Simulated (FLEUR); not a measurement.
# Collinear magnetic orders of Mn2Sb with FLEUR, part 2 of 2

Wanted: the moments of Mn2Sb and the energy of each order that was tried.

FLEUR MaX-R8.1; PBEsol; all-electron FLAPW, Dirac cores, scalar-relativistic bands.

So far. Step 2 (Order 1, typed as ferro ++++): After 34 cycles the largest moment stands at 3.66 μB. Step 3 (Start 2: antiferro ++--): It lies 104 meV a seeded atom under the first start, and its largest moment is 3.78 μB against 3.66 μB.

## (4) Run 3 (no spin polarisation)

Without spin polarisation no moment can form, so the difference from the other runs is what forming moments gains.

File inp.xml:

```
<?xml version="1.0" encoding="UTF-8" standalone="no"?>
<fleurInput fleurInputVersion="0.39">
   <comment>
      Mn2Sb
   </comment>
   <calculationSetup>
      <cutoffs Kmax="3.6" Gmax="10.8" GmaxXC="10.8" numbands="0"/>
      <scfLoop itmax="90" minDistance="0.00002" maxIterBroyd="15" imix="Anderson" alpha="0.05" precondParam="0.0" spinf="2.0" sdNocoIR="T"/>
      <coreElectrons ctail="T" frcor="F" kcrel="0" coretail_lmax="0"/>
      <xcFunctional name="PBEs" relativisticCorrections="F"/>
      <magnetism jspins="1"/>
      <soc l_soc="F" theta="0.0" phi="0.0" spav="F"/>
      <expertModes spex="0" secvar="F"/>
      <geometryOptimization l_f="F" forcealpha="1.0" forcemix="BFGS" epsdisp="0.00001" epsforce="0.00001"/>
      <ldaU l_linMix="F" mixParam="0.05" spinf="1.0"/>
   </calculationSetup>
   <cell>
      <bzIntegration valenceElectrons="90.0" mode="hist" fermiSmearingEnergy="0.00110248">
         <kPointListSelection listName="default-1"/>
         <xi:include xmlns:xi="http://www.w3.org/2001/XInclude" href="kpts.xml"> </xi:include>
      </bzIntegration>
      <xi:include xmlns:xi="http://www.w3.org/2001/XInclude" href="sym.xml"> </xi:include>
      <bulkLattice scale="1.0">
         <bravaisMatrix>
            <row-1>    7.7063031361187999     0.0000000000000000     0.0000000000000000</row-1>
            <row-2>    0.0000000000000000     7.7063031361187999     0.0000000000000000</row-2>
            <row-3>    0.0000000000000000     0.0000000000000000    12.3909341990021993</row-3>
         </bravaisMatrix>
      </bulkLattice>
   </cell>
   <atomSpecies>
      <species name="Manganese (Mn)" element="Mn" atomicNumber="25">
         <mtSphere radius="2.52" gridPoints="833" logIncrement="0.015"/>
         <atomicCutoffs lmax="10" lnonsphr="8"/>
         <electronConfig flipSpins="F">
            <coreConfig>(1s1/2) (2s1/2) (2p1/2) (2p3/2)</coreConfig>
            <valenceConfig>(3s1/2) (3p1/2) (3p3/2) (4s1/2) (3d3/2) (3d5/2)</valenceConfig>
            <stateOccupation state="(3d3/2)" spinUp="1.000000" spinDown="1.000000"/>
            <stateOccupation state="(3d5/2)" spinUp="1.500000" spinDown="1.500000"/>
         </electronConfig>
         <energyParameters s="4" p="4" d="3" f="4"/>
         <lo type="SCLO" l="0" n="3" eDeriv="0"/>
         <lo type="SCLO" l="1" n="3" eDeriv="0"/>
      </species>
      <species name="Antimony (Sb)" element="Sb" atomicNumber="51">
         <mtSphere radius="2.52" gridPoints="833" logIncrement="0.016"/>
         <atomicCutoffs lmax="10" lnonsphr="8"/>
         <electronConfig flipSpins="F">
            <coreConfig>(1s1/2) (2s1/2) (2p1/2) (2p3/2) (3s1/2) (3p1/2) (3p3/2) (4s1/2) (3d3/2) (3d5/2) (4p1/2) (4p3/2)</coreConfig>
            <valenceConfig>(5s1/2) (4d3/2) (4d5/2) (5p1/2) (5p3/2)</valenceConfig>
            <stateOccupation state="(5p1/2)" spinUp="0.500000" spinDown="0.500000"/>
            <stateOccupation state="(5p3/2)" spinUp="1.000000" spinDown="1.000000"/>
         </electronConfig>
         <energyParameters s="5" p="5" d="5" f="4"/>
         <lo type="SCLO" l="2" n="4" eDeriv="0"/>
      </species>
   </atomSpecies>
   <atomGroups>
      <atomGroup species="Manganese (Mn)">
         <relPos label="                   1">-1.000/4.000 -1.000/4.000 .0000000000</relPos>
         <relPos label="                   2">1.000/4.000 1.000/4.000 .0000000000</relPos>
         <force calculate="T" relaxXYZ="TTT"/>
      </atomGroup>
      <atomGroup species="Manganese (Mn)">
         <relPos label="                   3">1.000/4.000 -1.000/4.000 .2897000000</relPos>
         <relPos label="                   4">-1.000/4.000 1.000/4.000 -.2897000000</relPos>
         <force calculate="T" relaxXYZ="TTT"/>
      </atomGroup>
      <atomGroup species="Antimony (Sb)">
         <relPos label="                   5">1.000/4.000 -1.000/4.000 -.2793000000</relPos>
         <relPos label="                   6">-1.000/4.000 1.000/4.000 .2793000000</relPos>
         <force calculate="T" relaxXYZ="TTT"/>
      </atomGroup>
   </atomGroups>
   <output dos="F" band="F" slice="F">
      <bandDOS minEnergy="-.5*Htr" maxEnergy="0.5*Htr" sigma="0.015" storeEVData="T"/>
      <plotting iplot="0" polar="F">
         <plot TwoD="T" vec1="  1.0  0.0  0.0" vec2="  0.0  1.0  0.0" vec3="  0.0  0.0  1.0" zero="  0.0  0.0  0.0" file="plot"/>
      </plotting>
      <moessbauerParams electricFieldGradient="F" isomerShift="F" coreHyperfine="F" valenceHyperfine="F"/>
   </output>
</fleurInput>
```

File crystal.txt:

```
Mn2Sb
&input film=F cartesian=F /
4.07800000000  0.00000000000  0.00000000000
0.00000000000  4.07800000000  0.00000000000
0.00000000000  0.00000000000  6.55700000000
1.8897261246
1.0 1.0 1.0

6
25 0.00000000000  0.00000000000  0.00000000000
25 0.50000000000  0.50000000000  0.00000000000
25 0.50000000000  0.00000000000  0.28970000000
25 0.00000000000  0.50000000000  0.71030000000
51 0.50000000000  0.00000000000  0.72070000000
51 0.00000000000  0.50000000000  0.27930000000

&kpt div1=8 div2=8 div3=4 gamma=T /
```

On the command line:

```sh
$ OMP_NUM_THREADS=1 inpgen -f crystal.txt > inpgen.log  # inp.xml is then edited as shown
$ OMP_NUM_THREADS=1 mpirun -n 4 fleur_MPI > fleur.log
```

The log of the run:

```text
[banner, memory and clock lines left out]
Welcome to FLEUR        (www.flapw.de)
      MaX-Release 8.1          (www.max-centre.eu)

 ========== k-point set info ==========
 Selected k-point list: default-1
 k-point list type: mesh
 0 x 0 x 0
 Number of k points: 48

 [... set-up left out ...]
 Iteration:     1   Distance:      27.78215262 me/bohr^3
 Iteration:     2   Distance:      45.58358122 me/bohr^3
 Iteration:     3   Distance:      12.60513209 me/bohr^3
 Iteration:     4   Distance:      10.00599672 me/bohr^3
 Iteration:     5   Distance:       5.03176506 me/bohr^3
[...]
<FermiEnergy value="0.2937298006" units="Htr"/>
         [... left out ...]
         <totalEnergy value="   -17591.7250163159" units="Htr">
            <sumOfEigenvalues value="   -10531.7279887316">
               <coreElectrons value="-10468.0702558305"/>
               <valenceElectrons value="-63.6577329010"/>
            </sumOfEigenvalues>
         [... left out ...]
            <freeEnergy value="-17591.7263383187"/>
            <extrapolationTo0K value="-17591.7256773173"/>
         </totalEnergy>
         <densityConvergence units="me/bohr^3">
            <chargeDensity spin="1" distance="0.0000139082"/>
         </densityConvergence>
      </iteration>
```

Run time: 64 s. Hardware: 4 MPI ranks of Arm Neoverse V2, shared host; peak memory 0.3 GiB.

Read from the output:

- free energy: -478695.2601 eV
- program's band gap on this mesh (in a metal only a level spacing): 0.007526 eV
- final state: non-magnetic (no spin polarisation)

It lies 649 meV a seeded atom over the first start.

## (5) Ranking

Free energies are divided by the number of seeded atoms.

Orders:

| start | final state | typed order kept | energy over the lowest (meV a seeded atom) | largest sphere moment (μB) | net moment (μB a primitive cell) | mesh matched | CPU time (s) |
| --- | --- | --- | --- | --- | --- | --- | --- |
| ferro ++++ | ferromagnetic, with opposed induced moments | yes | 103.9 | 3.661 | 12.92 | yes | 655 |
| antiferro ++-- | ferrimagnetic | yes | 0 | 3.779 | 2.148 | yes | 649.2 |
| no spin polarisation | non-magnetic | - | 753.4 | 0 | 0 | yes | 253.9 |

## (6) What came out

| Property | Result |
| --- | --- |
| lowest state found | ferrimagnetic (typed antiferro ++--) |
| largest site spin moment | 3.78 μB |
| next finished state | ferromagnetic, with opposed induced moments, 104 meV a seeded atom higher |
| energy gained by spin polarisation | 753 meV a seeded atom |

In words: The lowest state found is ferrimagnetic, reached from the start antiferro ++--, with moments up to 3.78 μB. The next finished state costs 104 meV a seeded atom. Forming the largest moments gains far more than ordering them, so they should outlast the ordering temperature. Only 3 starts were tried; other patterns of signs, canted and longer-period orders were not. With 4 seeded atoms in the first cell, sign patterns within that cell may remain untried.

[Logs and program files are shortened in this print: banners, set-up blocks, solver, clock and traceback lines can be left out without a mark of their own.]

[Logs are printed without paths, hosts, clocks, repeated set-up lines and the standing remarks that a program may print on its own settings, such as how far it seeks lower states.]

[Hosts, paths, dates, database ids (printed as entryN), source tags and the programs' standing remarks are cut or masked in the printed files.]

[Where a cell is said to come from a database of computed structures, the database is the Materials Project.]
